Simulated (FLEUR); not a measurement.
**Collinear magnetic orders of MnAs with FLEUR**

Aim: find out whether MnAs carries moments, and which collinear order costs least.

Main program and level: FLEUR MaX-R8.1; PBE; all-electron FLAPW, Dirac cores, scalar-relativistic bands.

Experimental background.

“Tunable Second-Order Structural Transition in As-Deficient MnAs” (2024, arxiv:2408.07781) quotes from earlier work for MnAs, hexagonal NiAs-type (stoichiometric single crystal from earlier work, 0 K): moment (saturation moment per Mn at 0 K, earlier single crystal) 3.4 ± 0.03 μB [literature value quoted from ref. [15]; 0 K value is necessarily extrapolated].

The database entry behind the starting cell differs from later determinations by our own check (0.1 to 0.3 % short, probably kX units), so it need not match the best structure at ambient conditions.

## Step 1: Starting point

It takes space group P6_3/mmc (No. 194, hexagonal). The conventional cell has a = 3.710 Å, b = 3.710 Å, c = 5.691 Å, α = 90.00°, β = 90.00°, γ = 120.00°. Nearest to Mn lie 6 As at 2.57 Å and 2 Mn at 2.85 Å. As has 6 Mn at 2.57 Å nearest. Farther neighbours are not listed.

As a file:

```
Mn As
1.0
     3.71000    0.00000    0.00000
    -1.85500    3.21295    0.00000
     0.00000    0.00000    5.69100
Mn As
2 2
Direct
  0.00000 0.00000 0.00000
  0.00000 0.00000 0.50000
  0.33333 0.66667 0.25000
  0.66667 0.33333 0.75000
```

## Step 2: Run 1 (ferro ++)

The parallel start comes first: it shows whether parallel moments hold.

inpgen writes inp.xml from crystal.txt; cutoffs, mixing, functional, smearing and local orbitals are then set in the file. The k list default-1 (kpts.xml, not shown) is a Γ-centred 10×10×6 mesh; where the ranks do not divide the number of points, some are split in two of half the weight.

The input, inp.xml:

```
<?xml version="1.0" encoding="UTF-8" standalone="no"?>
<fleurInput fleurInputVersion="0.39">
   <comment>
      MnAs
   </comment>
   <calculationSetup>
      <cutoffs Kmax="3.6" Gmax="10.8" GmaxXC="10.8" numbands="0"/>
      <scfLoop itmax="90" minDistance="0.00002" maxIterBroyd="15" imix="Anderson" alpha="0.05" precondParam="0.0" spinf="2.0" sdNocoIR="T"/>
      <coreElectrons ctail="T" frcor="F" kcrel="0" coretail_lmax="0"/>
      <xcFunctional name="pbe" relativisticCorrections="F"/>
      <magnetism jspins="2"/>
      <soc l_soc="F" theta="0.0" phi="0.0" spav="F"/>
      <expertModes spex="0" secvar="F"/>
      <geometryOptimization l_f="F" forcealpha="1.0" forcemix="BFGS" epsdisp="0.00001" epsforce="0.00001"/>
      <ldaU l_linMix="F" mixParam="0.05" spinf="1.0"/>
   </calculationSetup>
   <cell>
      <bzIntegration valenceElectrons="60.0" mode="hist" fermiSmearingEnergy="0.00183747">
         <kPointListSelection listName="default-1"/>
         <xi:include xmlns:xi="http://www.w3.org/2001/XInclude" href="kpts.xml"> </xi:include>
      </bzIntegration>
      <xi:include xmlns:xi="http://www.w3.org/2001/XInclude" href="sym.xml"> </xi:include>
      <bulkLattice scale="1.0">
         <bravaisMatrix>
            <row-1>    7.0108839222282047     0.0000000000188973     0.0000000000000000</row-1>
            <row-2>   -3.5054419611141023     6.0716035796279417     0.0000000000000000</row-2>
            <row-3>    0.0000000000000000     0.0000000000000000    10.7544313750985996</row-3>
         </bravaisMatrix>
      </bulkLattice>
   </cell>
   <atomSpecies>
      <species name="Manganese 3.501" element="Mn" atomicNumber="25">
         <mtSphere radius="2.37" gridPoints="783" logIncrement="0.016"/>
         <atomicCutoffs lmax="8" lnonsphr="6"/>
         <electronConfig flipSpins="F">
            <coreConfig>(1s1/2) (2s1/2) (2p1/2) (2p3/2)</coreConfig>
            <valenceConfig>(3s1/2) (3p1/2) (3p3/2) (4s1/2) (3d3/2) (3d5/2)</valenceConfig>
            <stateOccupation state="(3d3/2)" spinUp="1.2505" spinDown="0.7495"/>
            <stateOccupation state="(3d5/2)" spinUp="3.0" spinDown="0.0"/>
         </electronConfig>
         <energyParameters s="4" p="4" d="3" f="4"/>
         <lo type="SCLO" l="0" n="3" eDeriv="0"/>
         <lo type="SCLO" l="1" n="3" eDeriv="0"/>
      </species>
      <species name="Arsenic (As)" element="As" atomicNumber="33">
         <mtSphere radius="2.37" gridPoints="783" logIncrement="0.016"/>
         <atomicCutoffs lmax="8" lnonsphr="6"/>
         <electronConfig flipSpins="F">
            <coreConfig>(1s1/2) (2s1/2) (2p1/2) (2p3/2) (3s1/2) (3p1/2) (3p3/2)</coreConfig>
            <valenceConfig>(4s1/2) (3d3/2) (3d5/2) (4p1/2) (4p3/2)</valenceConfig>
            <stateOccupation state="(4p1/2)" spinUp="0.500000" spinDown="0.500000"/>
            <stateOccupation state="(4p3/2)" spinUp="1.000000" spinDown="1.000000"/>
         </electronConfig>
         <energyParameters s="4" p="4" d="3" f="4"/>
      </species>
   </atomSpecies>
   <atomGroups>
      <atomGroup species="Manganese 3.501">
         <relPos label="                   1">.0000000000 .0000000000 .0000000000</relPos>
         <relPos label="                   2">.0000000000 .0000000000 1.000/2.000</relPos>
         <force calculate="T" relaxXYZ="TTT"/>
      </atomGroup>
      <atomGroup species="Arsenic (As)">
         <relPos label="                   3">1.000/3.000 -1.000/3.000 1.000/4.000</relPos>
         <relPos label="                   4">-1.000/3.000 1.000/3.000 -1.000/4.000</relPos>
         <force calculate="T" relaxXYZ="TTT"/>
      </atomGroup>
   </atomGroups>
   <output dos="F" band="F" slice="F">
      <bandDOS minEnergy="-.5*Htr" maxEnergy="0.5*Htr" sigma="0.015" storeEVData="T"/>
      <plotting iplot="0" polar="F">
         <plot TwoD="T" vec1="  1.0  0.0  0.0" vec2="  0.0  1.0  0.0" vec3="  0.0  0.0  1.0" zero="  0.0  0.0  0.0" file="plot"/>
      </plotting>
      <moessbauerParams electricFieldGradient="F" isomerShift="F" coreHyperfine="F" valenceHyperfine="F"/>
   </output>
</fleurInput>
```

The input, crystal.txt:

```
MnAs
&input film=F cartesian=F /
3.70999999998  0.00000000001  0.00000000000
-1.85499999999  3.21295424802  0.00000000000
0.00000000000  0.00000000000  5.69100000000
1.8897261246
1.0 1.0 1.0

4
25 0.00000000000  0.00000000000  0.00000000000 : 3.501
25 0.00000000000  0.00000000000  0.50000000000 : 3.501
33 0.33333333333  0.66666666667  0.25000000000
33 0.66666666667  0.33333333333  0.75000000000

&kpt div1=10 div2=10 div3=6 gamma=T /
```

Started as:

```bash
OMP_NUM_THREADS=1 inpgen -f crystal.txt > inpgen.log  # inp.xml is then edited as shown
OMP_NUM_THREADS=1 mpirun -n 4 fleur_MPI > fleur.log
```

Log:

```text
Welcome to FLEUR        (www.flapw.de)
      MaX-Release 8.1          (www.max-centre.eu)

 ========== k-point set info ==========
 Selected k-point list: default-1
 k-point list type: mesh
 10 x 10 x 6
 Number of k points: 56

 ------------Calculation Setup---------------------------
 Number of MPI-tasks      :            4
 Number of PE/node        :            4
 Number of OMP-threads    :            1
 k-points in parallel     :            4
 pe's per k-point         :            1
 No of k-point loops      :           14
 Eigenvalue solver        :       lapack
 Number of basis functions:          392
 Approximate size of matrices (H+S) per k-point:         0.002 GB
 --------------------------------------------------------
 Iteration:     1   Distance:       7.29151268 me/bohr^3
 Iteration:     2   Distance:       6.18987757 me/bohr^3
 Iteration:     3   Distance:       4.93036874 me/bohr^3
 Iteration:     4   Distance:       2.06696185 me/bohr^3
 Iteration:     5   Distance:       1.70638630 me/bohr^3
 Iteration:     6   Distance:       0.47754181 me/bohr^3
 Iteration:     7   Distance:       0.41890220 me/bohr^3
 Iteration:     8   Distance:       0.14679004 me/bohr^3
 Iteration:     9   Distance:       0.08911354 me/bohr^3
 Iteration:    10   Distance:       0.04985321 me/bohr^3
 Iteration:    11   Distance:       0.02414141 me/bohr^3
 Iteration:    12   Distance:       0.01315744 me/bohr^3
 Iteration:    13   Distance:       0.00474853 me/bohr^3
 Iteration:    14   Distance:       0.00415808 me/bohr^3
 Iteration:    15   Distance:       0.00108299 me/bohr^3
 Iteration:    16   Distance:       0.00103859 me/bohr^3
 Iteration:    17   Distance:       0.00085852 me/bohr^3
 Iteration:    18   Distance:       0.00019394 me/bohr^3
 Iteration:    19   Distance:       0.00005681 me/bohr^3
 Iteration:    20   Distance:       0.00002530 me/bohr^3
 Iteration:    21   Distance:       0.00003998 me/bohr^3
 Iteration:    22   Distance:       0.00001261 me/bohr^3

 ********************************************************************
 Run finished successfully
 Stop message:
   all done
 ********************************************************************

--- out.xml (last complete iteration) ---
<iteration numberForCurrentRun="   22" overallNumber="   22">
         <energyParameters units="Htr">
            <atomicEP atomType="1" spin="1" branch="4s" branchLowest="-2.67" branchHighest="1.73" value="0.1382108160"/>
            <atomicEP atomType="1" spin="1" branch="4p" branchLowest="-1.51" branchHighest="2.27" value="0.2675335726"/>
            <atomicEP atomType="1" spin="1" branch="3d" branchLowest="-9.99" branchHighest="0.34" value="0.2047494239"/>
            <atomicEP atomType="1" spin="1" branch="4f" branchLowest="-9.99" branchHighest="3.20" value="0.5764061061"/>
            <loAtomicEP atomType="1" spin="1" branch="3s" branchLowest="-26.81" branchHighest="-2.67" value="-2.6761943644"/>
            <loAtomicEP atomType="1" spin="1" branch="3p" branchLowest="-22.62" branchHighest="-1.51" value="-1.5283988181"/>
            <atomicEP atomType="2" spin="1" branch="4s" branchLowest="-6.51" branchHighest="0.51" value="-0.1118360991"/>
            <atomicEP atomType="2" spin="1" branch="4p" branchLowest="-4.43" branchHighest="1.16" value="0.1704956906"/>
            <atomicEP atomType="2" spin="1" branch="3d" branchLowest="-9.99" branchHighest="-1.00" value="-0.9996439120"/>
            <atomicEP atomType="2" spin="1" branch="4f" branchLowest="-9.99" branchHighest="3.12" value="0.5715869861"/>
            <atomicEP atomType="1" spin="2" branch="4s" branchLowest="-2.54" branchHighest="1.83" value="0.1792812381"/>
            <atomicEP atomType="1" spin="2" branch="4p" branchLowest="-1.38" branchHighest="2.38" value="0.3026713194"/>
            <atomicEP atomType="1" spin="2" branch="3d" branchLowest="-9.99" branchHighest="0.47" value="0.3072095482"/>
            <atomicEP atomType="1" spin="2" branch="4f" branchLowest="-9.99" branchHighest="3.30" value="0.6066403055"/>
            <loAtomicEP atomType="1" spin="2" branch="3s" branchLowest="-26.76" branchHighest="-2.54" value="-2.5443493008"/>
            <loAtomicEP atomType="1" spin="2" branch="3p" branchLowest="-22.58" branchHighest="-1.38" value="-1.3990777517"/>
            <atomicEP atomType="2" spin="2" branch="4s" branchLowest="-6.51" branchHighest="0.51" value="-0.1246138695"/>
            <atomicEP atomType="2" spin="2" branch="4p" branchLowest="-4.43" branchHighest="1.15" value="0.1538297011"/>
            <atomicEP atomType="2" spin="2" branch="3d" branchLowest="-9.99" branchHighest="-1.00" value="-1.0004873601"/>
            <atomicEP atomType="2" spin="2" branch="4f" branchLowest="-9.99" branchHighest="3.11" value="0.5521561398"/>
         </energyParameters>
         <bandgap value="0.0028808103" units="eV"/>
         <sumValenceSingleParticleEnergies value="-44.6906348743" units="Htr"/>
         <FermiEnergy value="0.3099963340" units="Htr"/>
         <valenceDensity>
            <mtCharges spin="1">
               <mtCharge atomType="1" total="8.5537401" s="1.1703338" p="3.1654801" d="4.2048134" f="0.0110521"/>
               <mtCharge atomType="2" total="6.6655759" s="0.7214851" p="0.9176871" d="5.0116910" f="0.0110331"/>
            </mtCharges>
            <mtCharges spin="2">
               <mtCharge atomType="1" total="5.2013513" s="1.1285548" p="3.1417302" d="0.9179235" f="0.0108389"/>
               <mtCharge atomType="2" total="6.8126203" s="0.7056424" p="1.0972939" d="5.0037345" f="0.0046552"/>
            </mtCharges>
            <spinDependentCharge spin="1" total="33.2782070" interstitial="2.8395749" mtSpheres="30.4386321"/>
            <spinDependentCharge spin="2" total="26.7217930" interstitial="2.6938496" mtSpheres="24.0279434"/>
            <totalCharge value="60.0000000000"/>
         </valenceDensity>
         <coreStates atomType="     1" atomicNumber=" 25" spin="1" kinEnergy="    526.7594047239" eigValSum="   -330.3797971850" lostElectrons=" 0.000000">
            <state n="1" l="0" j="0.5" energy="-235.6917030268" weight="1.0000000000"/>
            <state n="2" l="0" j="0.5" energy="-26.8109758969" weight="1.0000000000"/>
            <state n="2" l="1" j="0.5" energy="-22.8809072258" weight="1.0000000000"/>
            <state n="2" l="1" j="1.5" energy="-22.4981055177" weight="2.0000000000"/>
         </coreStates>
         <coreStates atomType="     1" atomicNumber=" 25" spin="2" kinEnergy="    527.3198775438" eigValSum="   -330.2045338015" lostElectrons=" 0.000000">
            <state n="1" l="0" j="0.5" energy="-235.6919465353" weight="1.0000000000"/>
            <state n="2" l="0" j="0.5" energy="-26.7575252944" weight="1.0000000000"/>
            <state n="2" l="1" j="0.5" energy="-22.8409552333" weight="1.0000000000"/>
            <state n="2" l="1" j="1.5" energy="-22.4570533692" weight="2.0000000000"/>
         </coreStates>
         <coreStates atomType="     2" atomicNumber=" 33" spin="1" kinEnergy="   1065.0971273501" eigValSum="   -646.2384425094" lostElectrons=" 0.000085">
            <state n="1" l="0" j="0.5" energy="-430.0658120216" weight="1.0000000000"/>
            <state n="2" l="0" j="0.5" energy="-54.1324540395" weight="1.0000000000"/>
            <state n="2" l="1" j="0.5" energy="-48.3106659494" weight="1.0000000000"/>
            <state n="2" l="1" j="1.5" energy="-46.9670270831" weight="2.0000000000"/>
            <state n="3" l="0" j="0.5" energy="-6.5079027191" weight="1.0000000000"/>
            <state n="3" l="1" j="0.5" energy="-4.5522584701" weight="1.0000000000"/>
            <state n="3" l="1" j="1.5" energy="-4.3676475717" weight="2.0000000000"/>
         </coreStates>
         <coreStates atomType="     2" atomicNumber=" 33" spin="2" kinEnergy="   1065.0972168783" eigValSum="   -646.2417780267" lostElectrons=" 0.000086">
            <state n="1" l="0" j="0.5" energy="-430.0661927604" weight="1.0000000000"/>
            <state n="2" l="0" j="0.5" energy="-54.1325641095" weight="1.0000000000"/>
            <state n="2" l="1" j="0.5" energy="-48.3110006803" weight="1.0000000000"/>
            <state n="2" l="1" j="1.5" energy="-46.9673479923" weight="2.0000000000"/>
            <state n="3" l="0" j="0.5" energy="-6.5083183896" weight="1.0000000000"/>
            <state n="3" l="1" j="0.5" energy="-4.5527405800" weight="1.0000000000"/>
            <state n="3" l="1" j="1.5" energy="-4.3681327611" weight="2.0000000000"/>
         </coreStates>
         <allElectronCharges>
            <spinDependentCharge spin="1" total="61.2782070" interstitial="2.8397383" mtSpheres="58.4384687"/>
            <spinDependentCharge spin="2" total="54.7217930" interstitial="2.6940152" mtSpheres="52.0277778"/>
            <totalCharge value="115.9999999841"/>
         </allElectronCharges>
         <magneticMomentsInMTSpheres units="muBohr">
            <globalMagMoment atomType="1" vec="0.00000   0.00000   3.35239"/>
            <localMagMoment atomType="1" vec="0.00000   0.00000   3.35239"/>
            <globalMagMoment atomType="2" vec="0.00000   0.00000  -0.14704"/>
            <localMagMoment atomType="2" vec="0.00000   0.00000  -0.14704"/>
         </magneticMomentsInMTSpheres>
         <moessbauerParams unitsHFF="kG" unitsIS="e/bohr^3" unitsEFG="Htr/bohr^2">
         </moessbauerParams>
         <totalEnergy value="    -6839.4987664652" units="Htr">
            <sumOfEigenvalues value="    -3950.8197379194">
               <coreElectrons value="-3906.1291030451"/>
               <valenceElectrons value="-44.6906348743"/>
            </sumOfEigenvalues>
            <densityCoulombPotentialIntegral value="-10567.2300253398"/>
            <densityEffectivePotentialIntegral value="-10921.3856029073"/>
            <chargeDenXCDenIntegral value="-272.4864975629"/>
            <FockExchangeEnergyValence value="0.0000000000"/>
            <FockExchangeEnergyCore value="0.0000000000"/>
            <atomTypeDependentContributions atomType="1">
               <electronNucleiInteractionDifferentMTs value="2761.1869494823"/>
               <MadelungTerm value="-19.3673674023"/>
            </atomTypeDependentContributions>
            <atomTypeDependentContributions atomType="2">
               <electronNucleiInteractionDifferentMTs value="5444.1008459051"/>
               <MadelungTerm value="-29.3079584306"/>
            </atomTypeDependentContributions>
            <tkbTimesEntropy value="0.0006486911"/>
            <freeEnergy value="-6839.4994151563"/>
            <extrapolationTo0K value="-6839.4990908108"/>
         </totalEnergy>
         <densityConvergence units="me/bohr^3">
            <chargeDensity spin="1" distance="0.0000048433"/>
            <chargeDensity spin="2" distance="0.0000096935"/>
            <overallChargeDensity distance="0.0000087078"/>
            <spinDensity distance="0.0000126103"/>
         </densityConvergence>
      </iteration>
```

Elapsed: 28 s, on 4 MPI ranks of Intel Xeon 6975P-C (Granite Rapids), shared host; peak memory 0.27 GiB; 1.8 min of CPU time.

Spin moment in the muffin-tin sphere by atom:

```csv
atom,spin moment in the muffin-tin sphere (μB)
Mn1,3.35
Mn2,3.35
As3,-0.15
As4,-0.15
```

Read from the output:

```yaml
free_energy: -186112.2603 eV
program_s_band_gap_on_this_mesh_in_a_metal_only_a_level_spacing: 0.002881 eV
magnetization: 6.556 μB
final_state: ferromagnetic, with opposed induced moments
```

After 22 cycles the largest moment stands at 3.35 μB.

(Part 1 of 3 ends here.)

[Logs and program files are shortened in this print: banners, set-up blocks, solver, clock and traceback lines can be left out without a mark of their own.]

[Logs are printed without paths, hosts, clocks, repeated set-up lines and the standing remarks that a program may print on its own settings, such as how far it seeks lower states.]

[Hosts, paths, dates, database ids (printed as entryN), source tags and the programs' standing remarks are cut or masked in the printed files.]

[Where a cell is said to come from a database of computed structures, the database is the Materials Project.]
